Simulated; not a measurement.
# V_O-Se_P in BiPO4 (P2_1/m), charge 0, part 2 of 2

How does the lattice of BiPO4 (P2_1/m) respond to V_O-Se_P at charge 0, and which states lie at the filling edge? The model is a cell of 24 host atoms with 1 site emptied and Se put on another atom's site.

Plane-wave PAW DFT, PBEsol; relaxation and single points of a defect supercell.

So far: Starting point; Geometry, PBEsol.

### Step 3. Single point on the relaxed structure

Level of this step: plane-wave PAW DFT, PBEsol; single point of a neutral defect supercell on the structure relaxed with PBEsol.

This run also reports how far each state near the gap is spread, and the spin density at the nuclei.

File q0_M1.point/input.yaml:

```yaml
crystal:
  checkpoint: "../q0_M1.relax.run"
  host: checkpoint
basis:
  ecutwfc: 420
  xc_grid: 2
hamiltonian:
  xc: pbesol
kpoints:
  mp_grid: { grid: [2, 2, 2], shift: [0.5, 0.5, 0.5] }
magnetization:
  spin_polarized: true
  initial_magnetization: 1
  spin_locking: { lock_magnetization: hard }
scf:
  occupations: { method: fixed }
  max_iter: 80
output:
  forces: true
  eigenvalues: true
  charged_corrections:
    epsilon: [4.41, 4.08, 4.45]
    static_epsilon: [[43.13, 0.0, -29.93], [0.0, 29.24, 0.0], [-29.93, 0.0, 48.65]]
    defect_position: [0.78353, 0.710107, 0.96647]
  eigenstates: { localisation: true }
  populations: true
  efg: {}
  band_densities: [{ bands: [v1, v1] }, { bands: [c1, c1] }]
  write_density: true
  write_potential: true
  volumetric_format: npy
checkpoint:
  read: "../q0_M1.relax.run"
  write: "../q0_M1.point.run"
  compress: false
  write_wavefunctions: false
  write_every: 100000
```

On the command line:

```console
$ dft run input.yaml --threads 4 --pin off --max-ram 13189MiB --backend cpu --events-out ev --progress --plain --runs-dir out
```

Numbers of over 12 decimals in the logs are rounded to 6 here.

The program printed:

```text
[...]
crystal.checkpoint: the structure is that of <dir>, a `relax` run, at its step 19: its result, under pbesol at a charge of 0 e; 23 atoms read, 0 with a starting moment; crystal.structure_sha256 for this input is
Bi: output.efg is read without spin–orbit coupling, which moves field gradients at and beside such atoms by some per cent and up to a factor of two; PAW files take it under magnetization.noncollinear and magnetization.spin_orbit
[...]
Crystal: 23 atoms, lattice volume = 320.089 Å³
Basis set: ecut = 420 eV, 6269 PW (Γ), exchange–correlation on 120×90×120 points (8 copies of the dense FFT grid, shifted against one another)
Bands: 114, of which v1, the nominal top of the filled ones, is band 91 counted from 1 (90 counted from 0)
Symmetry: 1 space group operations
[...]
k-points: 4 of 8 (time reversal used)
[...]
Stability of the state it starts from, as read at its close in the collinear treatment: not read negative (Ritz values of 1 − χ₀K, real part plus size of imaginary part, from 1.1 to 1.2, by its mixing steps under no symmetry); [...]
Starting moments: Σ|m| = 1 μB on 23 of 23 sites; this step starts from the density that it was given
[...]
SCF iter   1: F=—  HF=-65025.922915 eV  |F-HF|=—  |Δ(HF+E_count)|=         —  Δρ=2.02e-6 (↑2.01e-6 ↓2.02e-6)  dr2=4.17e-8  dr2_m=9.43e-11  M=1.000 μB ∫|m|=1.023 μB  β_m=0.30  ethr=7.29e-11  ⟨swp⟩=3.5  Hψ=2187  notcnv=0
[...]
SCF iter   2: F=-65025.922915 eV  HF=-65025.922915 eV  |F-HF|=1.08e-8  |Δ(HF+E_count)|=   1.16e-9  Δρ=1.05e-6 (↑1.03e-6 ↓1.05e-6)  dr2=1.13e-8  dr2_m=5.25e-11  M=1.000 μB ∫|m|=1.023 μB  ethr=2.30e-11  ⟨swp⟩=9.0  Hψ=5177  notcnv=0
SCF 1 converged in 2 iterations: F = -65025.922915 eV  dr2 = 1.13e-8
[...]
SCF converged after 2 iterations
[...]
Magnetization: 1.0000 μB (91.0000 up, 90.0000 down)
Absolute magnetization: 1.0292 μB (∫|ρ↑−ρ↓|, with the PAW one-centre terms)
[...]
Per-site moments (μB) at R_I (Å): [(0.137975, 0.992439), (0.00726488, 0.912486), (0.00138301, 0.964213), [... 20 left out ...]
Free energy (F): -65025.922915 eV
[...]
Internal energy: -65025.922915 eV  (E = F + TS)
E sigma→0 (E₀):  -65025.922915 eV
Fermi energy:    9.865813 (↑ 9.865813, ↓ 6.697093) eV
[...]
--- Forces (eV/Å), atoms counted from 1 ---
  atom   1  Bi     0.00198100     0.00018267    -0.00230625
  atom   2  Bi     0.00180058     0.00049763     0.00574189
  [... 3 atoms left out ...]
  atom   6  Se    -0.00559124     0.00164171     0.00358631
  [... 2 atoms left out ...]
  atom   9  O      0.00322147     0.00033538    -0.00449854
  atom  10  O      0.00092523    -0.00387316    -0.00290638
  [... 2 atoms left out ...]
  atom  13  O     -0.00106906     0.00033632     0.00037909
  [... 3 atoms left out ...]
  atom  17  O     -0.00111275    -0.00570431    -0.00253657
  atom  18  O     -0.00123440     0.00037762    -0.00366620
  [... 1 atom left out ...]
  atom  20  O      0.00457491     0.00052354    -0.00126443
  atom  21  O      0.00656935    -0.00018546    -0.00316098
  [... 2 atoms left out ...]
  max |Σ_I F_I| component: 1.54e-5 eV/Å
--- PAW observables at the nuclei: V_zz in 10²¹ V/m², potentials from the cell's mean, atoms counted from 1 ---
  atom   1  Bi V_zz =  -123.276090   η = 0.0730   by run symmetry: allowed
            electrostatic potential = -17827.720855 V   contact ρ = 17884396.691567 e/Å³   contact ρ_s (e/Å³): all electrons -6.561896, valence -6.747375
  atom   2  Bi V_zz =   +22.056894   η = 0.9883   by run symmetry: allowed
[...]
atom   6  Se V_zz =   -26.447537   η = 0.4441   by run symmetry: allowed
[...]
atom   9  O  V_zz =    +8.271464   η = 0.3946   by run symmetry: allowed
[...]
atom  10  O  V_zz =   +13.862109   η = 0.5620   by run symmetry: allowed
[...]
atom  13  O  V_zz =    +8.365179   η = 0.7202   by run symmetry: allowed
[...]
atom  17  O  V_zz =    +8.391526   η = 0.5231   by run symmetry: allowed
[...]
atom  18  O  V_zz =   +13.107213   η = 0.5083   by run symmetry: allowed
[...]
atom  20  O  V_zz =   +10.513224   η = 0.3816   by run symmetry: allowed
[...]
atom  21  O  V_zz =    +7.095235   η = 0.8486   by run symmetry: allowed
[...]
--- Band table (eV; the first three rows and the last of 8) ---
[...]
[... further k-points left out ...]
--- Löwdin populations: 23 sites ---
  site symbol       q [e]    m [muB]
     0     Bi     13.8218     0.5752
     1     Bi     13.5160     0.0338
  [... 3 atoms left out ...]
     5     Se     14.5309     0.1234
  [... 2 atoms left out ...]
     8      O      6.8063     0.0105
     9      O      6.7376     0.0176
  [... 2 atoms left out ...]
    12      O      6.8057     0.0011
  [... 3 atoms left out ...]
    16      O      6.8001     0.0043
    17      O      6.7288     0.0280
  [... 1 atom left out ...]
    19      O      6.7212     0.1028
    20      O      6.7992     0.0068
  [... 2 atoms left out ...]
  spilling = 0.010113 (of n_electrons = 181.000000)
--- Band densities, each state counted as filled ---
  window                                       electrons  max residual (eV)  cut levels
  bands: [v1, v1]                    1.000000 + 1.000000             3.6e-5           0
  bands: [c1, c1]                    1.000000 + 1.000000             1.8e-4           0
```

Wall time 14 s (4 threads of Arm Neoverse V1, shared host); peak memory 1.1 GiB; 52 s of CPU time.

States next to the filling edge at the first k-point, on the run's own zero (eigenstates.tsv). The participation number counts the atoms that a state is spread over, of 23; bands count from 0.

```csv
spin,band,energy (eV),occupation,participation,largest share on,share
down,84,5.890,1.00,12.7,O20,0.16
down,85,5.942,1.00,14.3,O20,0.13
down,86,6.147,1.00,8.6,O21,0.21
down,87,6.227,1.00,13.6,O18,0.14
down,88,6.380,1.00,9.2,O11,0.13
down,89,6.488,1.00,13.1,O20,0.17
down,90,9.944,0.00,5.6,Bi1,0.35
down,91,10.801,0.00,8.0,Se6,0.28
down,92,10.966,0.00,11.8,Se6,0.19
down,93,11.655,0.00,14.5,Bi3,0.15
down,94,11.773,0.00,14.0,Bi1,0.18
up,85,5.903,1.00,12.7,O20,0.14
up,86,6.106,1.00,9.2,O21,0.21
up,87,6.183,1.00,14.0,O9,0.12
up,88,6.365,1.00,9.2,O11,0.14
up,89,6.435,1.00,14.9,O20,0.12
up,90,9.322,1.00,4.7,Bi1,0.41
up,91,10.690,0.00,7.3,Se6,0.31
up,92,10.804,0.00,11.4,Se6,0.20
up,93,11.556,0.00,13.1,Bi1,0.19
up,94,11.638,0.00,13.9,Bi1,0.18
up,95,11.898,0.00,13.6,Bi3,0.14
```

Under PBEsol at the first k-point of a 2×2×2 shifted mesh, the highest filled state is spin up, spread over 5 of 23 atoms, and the lowest empty one, 0.62 eV above it, is spin down, spread over 6 of 23 atoms.

Valence electrons by atom (Löwdin), nearest atoms first, with the excess over far atoms of the same element, which can also hold differences between inequivalent host sites (the log counts sites from 0):

```csv
atom,distance from the centre (Å),electrons,excess
Se6,0.39,14.531,-
O10,1.89,6.738,-0.054
O20,1.90,6.721,-0.070
O18,2.04,6.729,-0.063
Bi1,2.98,13.822,0.388
Bi2,3.05,13.516,0.082
O21,3.20,6.799,0.008
O9,3.34,6.806,0.015
```

The largest moments in the atoms' spheres: Bi1 0.14, O20 0.08, Se6 0.03, O18 0.02, O19 0.02, O10 0.01 μB.

Contact couplings A = (2/3) μ0 ge μB gN μN ρs / (2S h), for each element's most abundant magnetic isotope:

```csv
atom,isotope,distance from the centre (Å),contact spin density (e/Å³),A (MHz)
Bi1,209Bi,2.98,-6.56,-710.7
Se6,77Se,0.39,3.71,471.2
Bi2,209Bi,3.05,2.29,247.8
O20,17O,1.90,0.914,-82.1
O19,17O,4.05,0.576,-51.7
O21,17O,3.20,0.205,-18.5
O18,17O,2.04,0.153,-13.8
O9,17O,3.34,0.150,-13.5
O10,17O,1.89,0.132,-11.9
P5,31P,3.90,0.0323,8.7
```

Spin density in the ac plane at fractional y = 0.710, through the centre, with atoms of Bi and Se and P and O within 0.45 Å of it.

Ten even steps from '_' (-0.01 e/Å³) to '@' (0.10 e/Å³), each cell a mean:
```
________________________________________::--..__
______________________________________..__::--..
____________________________________........::..
______________________________________....__....
________________________________________________
..__________________________________________..::
--..__........________________________________::
::::__....::....______________________________..
..::....::----::..______________________________
........--++++==::..____..______________________
____....::++**++--..____________________________
______..::--==--::..____________________________
________....::......____________________________
__________....__............____________________
__________________..__::--::..__________________
________________..::::==**++::..________________
________________..::++##@@%%++::..______________
__________________..==##@@@@**==::..____________
__________________..::==**####==::..____________
____________________....--==++==--..____________
______________________....::----::..____________
__________________________........____....______
______________________________________..::..____
```
Columns run along a (8.6 Å), rows up along c (8.6 Å). Atoms in or near the plane, at fractional coordinates: Bi at (0.14, 0.12), Se at (0.83, 0.93), P at (0.64, 0.62), O at (0.55, 0.54).

Electrostatic potential energy in the ac plane at fractional y = 0.710, through the centre, with atoms of Bi and Se and P and O within 0.45 Å of it. With pseudopotentials it is smooth inside the atoms' cores, unlike the true potential.

Values in eV, 12 rows by 16 columns, each cell a mean:
```
  7  11   8   2   0   5  10  12  13  13  10  -1  -9  -2 -10  -1
  6  12  13  12  10  10  10  10  11  13  12  10  -1  -9 -10 -12
  5  11  13  13  13  13  11   7   2   4  10  12  11   7  -3  -8
-10   8  12  12  13  13  12   7 -16 -41 -25   3  11  13  11  -4
  4   6  10   9   8  10  11  -1 -13 -43 -61 -37   3  12  13  12
 13  13  10   3  -9  -8   4   0 -28 -24 -26 -35  -7   8  13  13
 13  13  12   5 -21 -54 -40  -6   2  -7   4   5   5   7  10  12
  9  11  12  11   1 -31 -57 -39  -1  10  12  13  12  11  10   9
 -8  -7   4  10  11   5  -9 -17  -4   7  11  13  13  12   9   2
-30 -59 -44  -8   9  11  11   8   7   9  10  11  12  13  11   3
 -5 -48 -63 -54  -7   9  12  13  12  11   9   5   6  10  12  10
  9  -1 -30 -47 -20   4  11  13  13  12   7  -7 -11  -7   4   9
```
Columns run along a (8.6 Å; values clipped at the 3rd and 97th percentile), rows up along c (8.6 Å). Atoms in or near the plane, at fractional coordinates: Bi at (0.14, 0.12), Se at (0.83, 0.93), P at (0.64, 0.62), O at (0.55, 0.54).

Valence density in the ac plane at fractional y = 0.710, through the centre, with atoms of Bi and Se and P and O within 0.45 Å of it. It is the smooth field of the valence electrons, not physical close to the nuclei.

Ten steps, logarithmic in the rise over the least value, from '_' (0 e/Å³) to '@' (28 e/Å³), each cell a mean:
```
::::......::::....______________..::**%%%%++::::
::::..______..........____________..==%%@@%%==::
......____________........__________..==##%%++::
....________________..::....__________..--++==::
::..________________..::::::..__________..::----
--..__________________..::::::..__________::--==
==--..______________....::::::::..________..::==
====::..__________....::::::........________..--
----::..__________..::------::__..::..________..
....::..........__..::==++==--::..::::..________
______......::::::....--++**==--::::::::..______
__________..--====--..::==++++--::::::::::..____
__________..--++++++--..::--==--::....::::::..__
____________::==++**++--....::::..____........__
____________..::==++++==::..______________......
....__________..::======::..________________....
::--::..____........::--::..__________________..
--++++==::..................__________________..
--++****==::....__________..__________________..
::++**##**==..__________________..______________
..--++****++--..______________..........____..__
....--++**++==::______________..::::--::........
::....::--==--::..______________..--++**==::::::
```
Columns run along a (8.6 Å), rows up along c (8.6 Å). Atoms in or near the plane, at fractional coordinates: Bi at (0.14, 0.12), Se at (0.83, 0.93), P at (0.64, 0.62), O at (0.55, 0.54).

### Step 4. A series in cutoff

File q0_M1.s0/input.yaml:

```yaml
crystal:
  checkpoint: "../q0_M1.relax.run"
  host: checkpoint
basis:
  ecutwfc: 250
  xc_grid: 2
hamiltonian:
  xc: pbesol
kpoints:
  mp_grid: { grid: [2, 2, 2], shift: [0.5, 0.5, 0.5] }
magnetization:
  spin_polarized: true
  initial_magnetization: 1
  spin_locking: { lock_magnetization: hard }
scf:
  occupations: { method: fixed }
  max_iter: 80
output:
  forces: true
  eigenvalues: true
  charged_corrections:
    epsilon: [4.41, 4.08, 4.45]
    static_epsilon: [[43.13, 0.0, -29.93], [0.0, 29.24, 0.0], [-29.93, 0.0, 48.65]]
    defect_position: [0.78353, 0.710107, 0.96647]
checkpoint:
  write: "../q0_M1.s0.run"
  compress: false
  write_wavefunctions: false
  write_every: 100000
```

Single points on the same structure, on Arm Neoverse V1, shared host:

```csv
setting,threads,energy less the last (eV),largest force (eV/Å),SCF cycles,time,peak memory (GiB)
250,4,33.5644,0.985,12,9.4 s,0.65
300,4,7.3512,0.365,12,12 s,0.77
380,4,0.5160,0.015,12,18 s,0.98
460,4,0.0283,0.015,12,23 s,1.2
600,4,0.0058,0.015,12,33 s,1.6
700,4,0.0000,0.015,12,41 s,2.0
```

### Step 5. Results

```yaml
charge: 0
total_moment: 1.00 μB, locked in the input
energy_gained_in_the_first_finished_relaxation_of_this_state_as_set_up: 2.66 eV, from the randomly displaced start
largest_displacement_from_the_ideal_sites: 0.40 Å
atoms_nearest_to_the_centre: Se 0.39, O 1.89, O 1.90, O 2.04, Bi 2.98, Bi 3.05 Å
highest_filled_state_at_the_first_k_point: spin up, spread over 5 of 23 atoms
lowest_empty_state_at_the_first_k_point: 0.62 eV above it, spin down, spread over 6 of 23 atoms
largest_contact_hyperfine_coupling: -711 MHz (209Bi, Bi1)
```

In words: At charge 0 the cell relaxes by 2.66 eV from its start (a figure that depends in part on that start) in its first finished relaxation; after the last one (PBEsol) atoms stand up to 0.40 Å from the ideal sites; at the first k-point the highest filled state is spread over 5 of 23 atoms and the lowest empty one lies 0.62 eV above it. The energy fell by 2.657 eV from the randomly displaced start; against the sites as typed, Se6 ends farthest off, by 0.40 Å, once the mean shift is taken out. Limits: the images are only 6.4 Å apart; PBEsol makes the gap too small and tends to spread out bound carriers; spin–orbit coupling, which can matter with heavy atoms, is left out.

[Logs are printed without paths, hosts, clocks, repeated set-up lines and the standing remarks that a program may print on its own settings, such as how far it seeks lower states.]

[Hosts, paths, dates, database ids (printed as entryN), source tags and the programs' standing remarks are cut or masked in the printed files.]

[A defect's name tells the site on which it was built; relaxed atoms can leave that site.]

[For some hosts the program warned that the k-mesh of the response run may be too coarse for force constants and the static dielectric constant; such warnings are not shown here.]
